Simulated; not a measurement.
# Germanium under uniaxial strain along [110], part 2 of 3

How do the gap, the valleys and the masses of Germanium change under stress along [110]? The cell was relaxed beforehand at this level; its volume lies 0.7 % over that of the starting entry.

DFT r2SCAN, spin-orbit coupling, plane waves, PAW; PAW set soft_1.

So far, gap on the ground-state mesh (eV): step 2 (tight relaxation) 0.281; step 4 (band edges, strain +0 %) 0.281; step 6 (band edges, strain -0.5 %) 0.291; step 8 (band edges, strain +0.5 %) 0.233.

## 10. Band edges, strain -1 %

Input file input.yaml:

```yaml
crystal:
  lattice:
    - [-0.0146311188, 2.821930123, 2.84540751]
    - [2.821930123, -0.0146311188, 2.84540751]
    - [2.8072990042, 2.8072990042, 0.0]
  atoms:
    - { symbol: Ge, position: [0.4993754236, 0.4993754236, 0.5006245764] }
    - { symbol: Ge, position: [0.7506245764, 0.7506245764, 0.7493754236] }
kpoints:
  mp_grid: { grid: [8, 8, 8] }
hamiltonian:
  xc: r2scan
  pseudopotentials: { kind: paw_fr, paw: { folder: soft_1 } }
scf:
  occupations: { method: gaussian, width: 0.01 }
  n_extra_bands: 16
output:
  eigenvalues: true
  eigenstates:
    kpoints:
      - [0.0, 0.0, 0.0]
      - [-1.8629e-05, 0.003592993, 0.003574364]
      - [0.003592993, -1.8629e-05, 0.003574364]
      - [0.003622885, 0.003622885, 0.0]
      - [0.002527457, 0.002527457, 0.005054914]
      - [-0.002553802, 0.002553802, 0.0]
      - [0.002548594, 0.005102397, 0.002527457]
      - [-0.002574939, -2.1137e-05, 0.002527457]
      [... 310 more points cut here ...]
magnetization:
  noncollinear: true
  spin_orbit: true
checkpoint:
  read: start.run
  write: ck
  compress: false
  write_wavefunctions: false
  write_every: 100000
```

Command:

```
> dft run input.yaml --threads 4 --pin off --max-ram 9216MiB --backend cpu --events-out ev --progress --plain --runs-dir out
```

Numbers of over 12 decimals in the logs are rounded to 6 here.

Output:

```text
[...]
Crystal: 2 atoms, lattice volume = 45.316 Å³
Basis set: ecut = 500 eV, 1167 PW (Γ), exchange–correlation on 120×120×120 points (64 copies of the dense FFT grid, shifted against one another)
Bands: 44, of which v1, the nominal top of the filled ones, is band 28 counted from 1 (27 counted from 0)
Symmetry: 8 space group operations + 8 with time reversal
[...]
k-point 0: bands = [... 24 lower, 8.3956, 8.3956, 8.4719, 8.4719, 8.7664, 8.7664, 10.9116, 10.9116, ... 12 higher]
  k-point 1: bands = [... 24 lower, 7.8710, 7.8710, 8.0569, 8.0569, 9.6225, 9.6225, 11.4360, 11.4360, ... 12 higher]
  k-point 2: bands = [... 24 lower, 7.2894, 7.2894, 7.4734, 7.4734, 9.2414, 9.2414, 12.1225, 12.1225, ... 12 higher]
  k-point 94: bands = [... 24 lower, 5.0909, 5.0909, 5.2184, 5.2184, 9.2828, 9.2828, 9.4576, 9.4576, ... 12 higher]
[key lines of the parts left out:]
SCF converged after 2 iterations
Magnetization: |M| = 0.0000 μB,  M = (+0.0000, +0.0000, +0.0000) μB
Free energy (F): -8600.354754 eV
Fermi energy:    8.606662 eV
```

The job ended after 78 s (4 threads of Intel Xeon at 2.50GHz (Skylake/Cascade Lake), shared host; peak memory 1.1 GiB; 5 min of CPU time).

Principal masses from central differences at 0.008 and 0.03 1/Å; none where several bands meet, where no mass tensor could be fitted or where the gap at the point is too small for a parabola; none for the valence maximum, since another band lies close below it and the curvature changes within a few kT or between the two step lengths. Band extrema:

| band | point | k1 | k2 | k3 | valleys in the zone | degeneracy | E - E_VBM (eV) | direct gap there (eV) | m1 (m_e) | m2 (m_e) | m3 (m_e) | DOS mass of one valley (m_e) | conductivity mass (m_e) | non-parabolicity (1/eV) |
| --- | --- | --- | --- | --- | --- | --- | --- | --- | --- | --- | --- | --- | --- | --- |
| conduction | Γ | 0 | 0 | 0 | 1 | 2 | 0.2945 | 0.2945 | 0.0172 | 0.0184 | 0.0204 | 0.0186 | 0.0186 | 2.7 |
| conduction | L | 0 | 0.5 | 0 | 2 | 2 | 0.3804 | 1.864 | 0.0791 | 0.082 | 1.67 | 0.221 | 0.118 | 0.49 |
| conduction | L | 0 | 0 | 0.5 | 2 | 2 | 0.2697 | 1.822 | 0.0792 | 0.0794 | 1.65 | 0.218 | 0.116 | 0.5 |
| conduction | Γ-X | 0 | 0.4029 | 0.4029 | 4 | 2 | 0.6178 | 3.817 | 0.185 | 0.186 | 0.902 | 0.314 | 0.252 | - |
| conduction | Γ-X | 0.4067 | 0.4067 | 0 | 2 | 2 | 0.6924 | 3.792 | 0.162 | 0.219 | 0.961 | 0.324 | 0.254 | - |
| valence | Γ | 0 | 0 | 0 | 1 | 2 | 0 | 0.2945 | - | - | - | - | - | - |

The gap is 0.270 eV, -12 meV against the first member of the series.

## 11. Cell, strain +1 %

The cell differs from the one that the last finished run ended in (c 3.970 → 4.050 Å, α 60.3 → 59.7°, β 60.3 → 59.7°; other edges change by under 0.2 %).

input.yaml, the sections that differ from step 10:

```yaml
crystal:
  lattice:
    - [0.0144842452, 2.8495278702, 2.8260095458]
    - [2.8495278702, 0.0144842452, 2.8260095458]
    - [2.8640121154, 2.8640121154, 0.0]
  atoms:
    - { symbol: Ge, position: [0.5, 0.5, 0.5] }
    - { symbol: Ge, position: [0.75, 0.75, 0.75] }
scf:
  occupations: { method: gaussian, width: 0.02 }
output:
  forces: true
  stress: true
  eigenvalues: true
relax:
  adjacent_minimum: "off"
  f_tol: 0.001
  max_steps: 60
# kpoints, hamiltonian, magnetization: as in step 10
# checkpoint: removed
```

Output:

```text
[...]
Crystal: 2 atoms, lattice volume = 45.892 Å³
Basis set: ecut = 500 eV, 1195 PW (Γ), exchange–correlation on 120×120×120 points (64 copies of the dense FFT grid, shifted against one another)
Bands: 36, of which v1, the nominal top of the filled ones, is band 28 counted from 1 (27 counted from 0)
[...]
k-point 94: bands = [... 24 lower, 4.8939, 4.8939, 5.0140, 5.0140, 9.0404, 9.0404, 9.2064, 9.2064, ... 4 higher]
--- Relaxed structure (4 steps of the walk, 4 accepted, 0 SCFs on fresh bases) ---
  F+E_penalty+E_count = -8600.35484518 eV   max|allowed force component| = 4.207e-6 eV/Å
  atoms:
    - { symbol: Ge, position: [0.500607, 0.500607, 0.499393] }
    - { symbol: Ge, position: [0.749393, 0.749393, 0.750607] }
[key lines of the parts left out:]
SCF converged after 2 iterations
Magnetization: |M| = 0.0000 μB,  M = (+0.0000, +0.0000, +0.0000) μB
Free energy (F): -8600.354845 eV
Fermi energy:    8.386236 eV
P = ⅓ Tr σ = -0.4450 GPa (-4.450 kbar)
```

The job ended after 1.8 min (4 threads; peak memory 0.82 GiB; 6.7 min of CPU time).

With a free strain of -0.02 % and -0.34 %, built into this cell, the stress on the free axes is gone.

## 12. Band edges, strain +1 %

Input file input.yaml:

```yaml
crystal:
  lattice:
    - [0.0144842452, 2.8495278702, 2.8260095458]
    - [2.8495278702, 0.0144842452, 2.8260095458]
    - [2.8640121154, 2.8640121154, 0.0]
  atoms:
    - { symbol: Ge, position: [0.5006065495, 0.5006065495, 0.4993934505] }
    - { symbol: Ge, position: [0.7493934505, 0.7493934505, 0.7506065495] }
kpoints:
  mp_grid: { grid: [8, 8, 8] }
hamiltonian:
  xc: r2scan
  pseudopotentials: { kind: paw_fr, paw: { folder: soft_1 } }
scf:
  occupations: { method: gaussian, width: 0.01 }
  n_extra_bands: 16
output:
  eigenvalues: true
  eigenstates:
    kpoints:
      - [0.0, 0.0, 0.0]
      - [1.8442e-05, 0.003628132, 0.003646573]
      - [0.003628132, 1.8442e-05, 0.003646573]
      - [0.003598187, 0.003598187, 0.0]
      - [0.002578517, 0.002578517, 0.005157034]
      - [-0.002552436, 0.002552436, 0.0]
      - [0.002557343, 0.005109779, 0.002578517]
      - [-0.002531262, 2.1174e-05, 0.002578517]
      [... 310 more points cut here ...]
magnetization:
  noncollinear: true
  spin_orbit: true
checkpoint:
  read: start.run
  write: ck
  compress: false
  write_wavefunctions: false
  write_every: 100000
```

Output:

```text
[...]
Crystal: 2 atoms, lattice volume = 45.892 Å³
Basis set: ecut = 500 eV, 1195 PW (Γ), exchange–correlation on 120×120×120 points (64 copies of the dense FFT grid, shifted against one another)
Bands: 44, of which v1, the nominal top of the filled ones, is band 28 counted from 1 (27 counted from 0)
Symmetry: 8 space group operations + 8 with time reversal
[...]
k-point 0: bands = [... 24 lower, 8.2370, 8.2370, 8.2951, 8.2951, 8.4774, 8.4774, 10.7443, 10.7443, ... 12 higher]
  k-point 1: bands = [... 24 lower, 7.7467, 7.7467, 7.9329, 7.9329, 9.4657, 9.4657, 11.2783, 11.2783, ... 12 higher]
  k-point 2: bands = [... 24 lower, 7.1841, 7.1841, 7.3680, 7.3680, 9.1244, 9.1244, 11.9575, 11.9575, ... 12 higher]
  k-point 94: bands = [... 24 lower, 4.8939, 4.8939, 5.0140, 5.0140, 9.0404, 9.0404, 9.2064, 9.2064, ... 12 higher]
[key lines of the parts left out:]
SCF converged after 2 iterations
Magnetization: |M| = 0.0000 μB,  M = (+0.0000, +0.0000, +0.0000) μB
Free energy (F): -8600.354845 eV
Fermi energy:    8.386237 eV
```

Elapsed: 89 s, on 4 threads; peak memory 1.1 GiB.

Principal masses from central differences at 0.008 and 0.03 1/Å; none where several bands meet, where no mass tensor could be fitted or where the gap at the point is too small for a parabola; none for the valence maximum, since another band lies close below it and the curvature changes within a few kT or between the two step lengths. Band extrema:

| band | point | k1 | k2 | k3 | valleys in the zone | degeneracy | E - E_VBM (eV) | direct gap there (eV) | m1 (m_e) | m2 (m_e) | m3 (m_e) | DOS mass of one valley (m_e) | conductivity mass (m_e) | non-parabolicity (1/eV) |
| --- | --- | --- | --- | --- | --- | --- | --- | --- | --- | --- | --- | --- | --- | --- |
| conduction | Γ | 0 | 0 | 0 | 1 | 2 | 0.1824 | 0.1824 | 0.0115 | 0.0132 | 0.0146 | 0.013 | 0.013 | 3.8 |
| conduction | L | 0 | 0.5 | 0 | 2 | 2 | 0.2361 | 1.748 | 0.0769 | 0.0791 | 1.64 | 0.215 | 0.114 | 0.53 |
| conduction | L | 0 | 0 | 0.5 | 2 | 2 | 0.3494 | 1.817 | 0.0792 | 0.0792 | 1.66 | 0.219 | 0.116 | 0.52 |
| conduction | Γ-X | 0 | 0.4034 | 0.4034 | 4 | 2 | 0.6985 | 3.808 | 0.186 | 0.186 | 0.91 | 0.316 | 0.253 | - |
| conduction | Γ-X | 0.4046 | 0.4046 | 0 | 2 | 2 | 0.6094 | 3.728 | 0.167 | 0.215 | 0.937 | 0.323 | 0.256 | - |
| valence | Γ | 0 | 0 | 0 | 1 | 2 | 0 | 0.1824 | - | - | - | - | - | - |

The gap is 0.182 eV, -99 meV against the first member of the series.

## 13. Cell, strain -1.5 %

The cell differs from the one that the last finished run ended in (c 4.050 → 3.950 Å, α 59.7 → 60.5°, β 59.7 → 60.5°; other edges change by under 0.2 %).

input.yaml, the sections that differ from step 12:

```yaml
crystal:
  lattice:
    - [-0.0217263678, 2.8148470942, 2.8501245808]
    - [2.8148470942, -0.0217263678, 2.8501245808]
    - [2.7931207264, 2.7931207264, 0.0]
  atoms:
    - { symbol: Ge, position: [0.5, 0.5, 0.5] }
    - { symbol: Ge, position: [0.75, 0.75, 0.75] }
scf:
  occupations: { method: gaussian, width: 0.02 }
output:
  forces: true
  stress: true
  eigenvalues: true
relax:
  adjacent_minimum: "off"
  f_tol: 0.001
  max_steps: 60
# kpoints, hamiltonian, magnetization: as in step 12
# checkpoint: removed
```

Output:

```text
[...]
Crystal: 2 atoms, lattice volume = 45.162 Å³
Basis set: ecut = 500 eV, 1159 PW (Γ), exchange–correlation on 120×120×120 points (64 copies of the dense FFT grid, shifted against one another)
Bands: 36, of which v1, the nominal top of the filled ones, is band 28 counted from 1 (27 counted from 0)
[...]
k-point 94: bands = [... 24 lower, 5.1132, 5.1132, 5.3053, 5.3053, 9.3053, 9.3053, 9.5682, 9.5682, ... 4 higher]
--- Relaxed structure (3 steps of the walk, 3 accepted, 0 SCFs on fresh bases) ---
  F+E_penalty+E_count = -8600.35218833 eV   max|allowed force component| = 7.367e-4 eV/Å
  atoms:
    - { symbol: Ge, position: [0.499062, 0.499062, 0.500938] }
    - { symbol: Ge, position: [0.750938, 0.750938, 0.749062] }
[key lines of the parts left out:]
SCF converged after 2 iterations
Magnetization: |M| = 0.0000 μB,  M = (+0.0000, +0.0000, +0.0000) μB
Free energy (F): -8600.352188 eV
Fermi energy:    8.656605 eV
P = ⅓ Tr σ = 0.7220 GPa (7.220 kbar)
```

The job ended after 74 s (4 threads; peak memory 0.82 GiB; 4.5 min of CPU time).

With a free strain of +0.03 % and +0.51 %, built into this cell, the stress on the free axes is gone.

## 14. Band edges, strain -1.5 %

Input file input.yaml:

```yaml
crystal:
  lattice:
    - [-0.0217263678, 2.8148470942, 2.8501245808]
    - [2.8148470942, -0.0217263678, 2.8501245808]
    - [2.7931207264, 2.7931207264, 0.0]
  atoms:
    - { symbol: Ge, position: [0.4990621396, 0.4990621396, 0.5009378604] }
    - { symbol: Ge, position: [0.7509378604, 0.7509378604, 0.7490621396] }
kpoints:
  mp_grid: { grid: [8, 8, 8] }
hamiltonian:
  xc: r2scan
  pseudopotentials: { kind: paw_fr, paw: { folder: soft_1 } }
scf:
  occupations: { method: gaussian, width: 0.01 }
  n_extra_bands: 16
output:
  eigenvalues: true
  eigenstates:
    kpoints:
      - [0.0, 0.0, 0.0]
      - [-2.7663e-05, 0.003583975, 0.003556312]
      - [0.003583975, -2.7663e-05, 0.003556312]
      - [0.003628891, 0.003628891, 0.0]
      - [0.002514692, 0.002514692, 0.005029384]
      - [-0.002553813, 0.002553813, 0.0]
      - [0.002546453, 0.005100266, 0.002514692]
      - [-0.002585574, -3.1761e-05, 0.002514692]
      [... 310 more points cut here ...]
magnetization:
  noncollinear: true
  spin_orbit: true
checkpoint:
  read: start.run
  write: ck
  compress: false
  write_wavefunctions: false
  write_every: 100000
```

Output:

```text
[...]
Crystal: 2 atoms, lattice volume = 45.162 Å³
Basis set: ecut = 500 eV, 1159 PW (Γ), exchange–correlation on 120×120×120 points (64 copies of the dense FFT grid, shifted against one another)
Bands: 44, of which v1, the nominal top of the filled ones, is band 28 counted from 1 (27 counted from 0)
Symmetry: 8 space group operations + 8 with time reversal
[...]
k-point 0: bands = [... 24 lower, 8.4237, 8.4237, 8.5442, 8.5442, 8.8378, 8.8378, 10.9446, 10.9446, ... 12 higher]
  k-point 1: bands = [... 24 lower, 7.9056, 7.9056, 8.0914, 8.0914, 9.6637, 9.6637, 11.4645, 11.4645, ... 12 higher]
  k-point 2: bands = [... 24 lower, 7.3185, 7.3185, 7.5039, 7.5039, 9.2751, 9.2751, 12.1620, 12.1620, ... 12 higher]
  k-point 94: bands = [... 24 lower, 5.1132, 5.1132, 5.3053, 5.3053, 9.3053, 9.3053, 9.5682, 9.5682, ... 12 higher]
[key lines of the parts left out:]
SCF converged after 2 iterations
Magnetization: |M| = 0.0000 μB,  M = (+0.0000, +0.0000, +0.0000) μB
Free energy (F): -8600.352188 eV
Fermi energy:    8.657056 eV
```

Run time: 79 s. Hardware: 4 threads; peak memory 1.1 GiB.

Principal masses from central differences at 0.008 and 0.03 1/Å; none where several bands meet, where no mass tensor could be fitted or where the gap at the point is too small for a parabola; none for the valence maximum, since another band lies close below it and the curvature changes within a few kT or between the two step lengths. Band extrema:

| band | point | k1 | k2 | k3 | valleys in the zone | degeneracy | E - E_VBM (eV) | direct gap there (eV) | m1 (m_e) | m2 (m_e) | m3 (m_e) | DOS mass of one valley (m_e) | conductivity mass (m_e) | non-parabolicity (1/eV) |
| --- | --- | --- | --- | --- | --- | --- | --- | --- | --- | --- | --- | --- | --- | --- |
| conduction | Γ | 0 | 0 | 0 | 1 | 2 | 0.2935 | 0.2935 | 0.0176 | 0.0193 | 0.0225 | 0.0197 | 0.0196 | 2.6 |
| conduction | L | 0 | 0.5 | 0 | 2 | 2 | 0.3889 | 1.873 | 0.0789 | 0.0834 | 1.67 | 0.222 | 0.119 | 0.49 |
| conduction | L | 0 | 0 | 0.5 | 2 | 2 | 0.2259 | 1.82 | 0.0791 | 0.0794 | 1.65 | 0.218 | 0.116 | 0.5 |
| conduction | Γ-X | 0 | 0.4028 | 0.4028 | 4 | 2 | 0.5728 | 3.819 | 0.185 | 0.186 | 0.901 | 0.314 | 0.252 | - |
| conduction | Γ-X | 0.4099 | 0.4099 | 0 | 2 | 2 | 0.6782 | 3.774 | 0.152 | 0.243 | 1.04 | 0.337 | 0.258 | - |
| valence | Γ | 0 | 0 | 0 | 1 | 2 | 0 | 0.2935 | - | - | - | - | - | - |

The gap is 0.226 eV, -55 meV against the first member of the series.

## 15. Cell, strain +1.5 %

The cell differs from the one that the last finished run ended in (a 4.006 → 4.015 Å, b 4.006 → 4.015 Å, c 3.950 → 4.070 Å, α 60.5 → 59.5°, β 60.5 → 59.5°).

input.yaml, the sections that differ from step 14:

```yaml
crystal:
  lattice:
    - [0.0217263678, 2.8564640254, 2.8211865388]
    - [2.8564640254, 0.0217263678, 2.8211865388]
    - [2.8781903932, 2.8781903932, 0.0]
  atoms:
    - { symbol: Ge, position: [0.5, 0.5, 0.5] }
    - { symbol: Ge, position: [0.75, 0.75, 0.75] }
scf:
  occupations: { method: gaussian, width: 0.02 }
output:
  forces: true
  stress: true
  eigenvalues: true
relax:
  adjacent_minimum: "off"
  f_tol: 0.001
  max_steps: 60
# kpoints, hamiltonian, magnetization: as in step 14
# checkpoint: removed
```

Output:

```text
[...]
Crystal: 2 atoms, lattice volume = 46.036 Å³
Basis set: ecut = 500 eV, 1195 PW (Γ), exchange–correlation on 120×120×120 points (64 copies of the dense FFT grid, shifted against one another)
Bands: 36, of which v1, the nominal top of the filled ones, is band 28 counted from 1 (27 counted from 0)
[...]
k-point 94: bands = [... 24 lower, 4.8170, 4.8170, 4.9948, 4.9948, 8.9407, 8.9407, 9.1870, 9.1870, ... 4 higher]
--- Relaxed structure (4 steps of the walk, 4 accepted, 0 SCFs on fresh bases) ---
  F+E_penalty+E_count = -8600.35248814 eV   max|allowed force component| = 1.105e-4 eV/Å
  atoms:
    - { symbol: Ge, position: [0.500905, 0.500905, 0.499095] }
    - { symbol: Ge, position: [0.749095, 0.749095, 0.750905] }
[key lines of the parts left out:]
SCF converged after 2 iterations
Magnetization: |M| = 0.0000 μB,  M = (+0.0000, +0.0000, +0.0000) μB
Free energy (F): -8600.352488 eV
Fermi energy:    8.334904 eV
P = ⅓ Tr σ = -0.6588 GPa (-6.588 kbar)
```

Wall time 1.9 min (4 threads); peak memory 0.83 GiB; 7 min of CPU time.

With a free strain of -0.03 % and -0.51 %, built into this cell, the stress on the free axes is gone.

## 16. Band edges, strain +1.5 %

Input file input.yaml:

```yaml
crystal:
  lattice:
    - [0.0217263678, 2.8564640254, 2.8211865388]
    - [2.8564640254, 0.0217263678, 2.8211865388]
    - [2.8781903932, 2.8781903932, 0.0]
  atoms:
    - { symbol: Ge, position: [0.5009046447, 0.5009046447, 0.4990953553] }
    - { symbol: Ge, position: [0.7490953553, 0.7490953553, 0.7509046447] }
kpoints:
  mp_grid: { grid: [8, 8, 8] }
hamiltonian:
  xc: r2scan
  pseudopotentials: { kind: paw_fr, paw: { folder: soft_1 } }
scf:
  occupations: { method: gaussian, width: 0.01 }
  n_extra_bands: 16
output:
  eigenvalues: true
  eigenstates:
    kpoints:
      - [0.0, 0.0, 0.0]
      - [2.7663e-05, 0.003636963, 0.003664626]
      - [0.003636963, 2.7663e-05, 0.003664626]
      - [0.003592046, 0.003592046, 0.0]
      - [0.002591282, 0.002591282, 0.005182564]
      - [-0.002552161, 0.002552161, 0.0]
      - [0.002559521, 0.005111681, 0.002591282]
      - [-0.0025204, 3.1761e-05, 0.002591282]
      [... 310 more points cut here ...]
magnetization:
  noncollinear: true
  spin_orbit: true
checkpoint:
  read: start.run
  write: ck
  compress: false
  write_wavefunctions: false
  write_every: 100000
```

Output:

```text
[...]
Crystal: 2 atoms, lattice volume = 46.036 Å³
Basis set: ecut = 500 eV, 1195 PW (Γ), exchange–correlation on 120×120×120 points (64 copies of the dense FFT grid, shifted against one another)
Bands: 44, of which v1, the nominal top of the filled ones, is band 28 counted from 1 (27 counted from 0)
Symmetry: 8 space group operations + 8 with time reversal
[...]
k-point 0: bands = [... 24 lower, 8.1890, 8.1890, 8.2698, 8.2698, 8.4000, 8.4000, 10.6965, 10.6965, ... 12 higher]
  k-point 1: bands = [... 24 lower, 7.7161, 7.7161, 7.9022, 7.9022, 9.4238, 9.4238, 11.2208, 11.2208, ... 12 higher]
  k-point 2: bands = [... 24 lower, 7.1573, 7.1573, 7.3430, 7.3430, 9.0953, 9.0953, 11.9082, 11.9082, ... 12 higher]
  k-point 94: bands = [... 24 lower, 4.8170, 4.8170, 4.9948, 4.9948, 8.9407, 8.9407, 9.1870, 9.1870, ... 12 higher]
[key lines of the parts left out:]
SCF converged after 2 iterations
Magnetization: |M| = 0.0000 μB,  M = (+0.0000, +0.0000, +0.0000) μB
Free energy (F): -8600.352488 eV
Fermi energy:    8.334904 eV
```

Run time: 94 s. Hardware: 4 threads; peak memory 1.1 GiB; 6.1 min of CPU time.

Principal masses from central differences at 0.008 and 0.03 1/Å; none where several bands meet, where no mass tensor could be fitted or where the gap at the point is too small for a parabola; none for the valence maximum, since another band lies close below it and the curvature changes within a few kT or between the two step lengths. Band extrema:

| band | point | k1 | k2 | k3 | valleys in the zone | degeneracy | E - E_VBM (eV) | direct gap there (eV) | m1 (m_e) | m2 (m_e) | m3 (m_e) | DOS mass of one valley (m_e) | conductivity mass (m_e) | non-parabolicity (1/eV) |
| --- | --- | --- | --- | --- | --- | --- | --- | --- | --- | --- | --- | --- | --- | --- |
| conduction | Γ | 0 | 0 | 0 | 1 | 2 | 0.1302 | 0.1302 | 0.00907 | 0.0113 | 0.0136 | 0.0112 | 0.011 | 4.5 |
| conduction | L | 0 | 0.5 | 0 | 2 | 2 | 0.1793 | 1.702 | 0.0758 | 0.0789 | 1.63 | 0.214 | 0.113 | 0.52 |
| conduction | L | 0 | 0 | 0.5 | 2 | 2 | 0.3503 | 1.81 | 0.0792 | 0.0792 | 1.67 | 0.219 | 0.116 | 0.5 |
| conduction | Γ-X | 0 | 0.4036 | 0.4036 | 4 | 2 | 0.7005 | 3.804 | 0.185 | 0.187 | 0.912 | 0.316 | 0.253 | - |
| conduction | Γ-X | 0.4067 | 0.4067 | 0 | 2 | 2 | 0.5626 | 3.683 | 0.16 | 0.233 | 0.979 | 0.332 | 0.259 | - |
| valence | Γ | 0 | 0 | 0 | 1 | 2 | 0 | 0.1302 | - | - | - | - | - | - |

The gap is 0.130 eV, -151 meV against the first member of the series.

[end of part 2 of 3]

[Launcher and loader lines and one remark on files are left out of these logs.]

[Logs are printed without paths, hosts, clocks, repeated set-up lines and the standing remarks that a program may print on its own settings, such as how far it seeks lower states.]

[Hosts, paths, dates, database ids (printed as entryN), source tags and the programs' standing remarks are cut or masked in the printed files.]
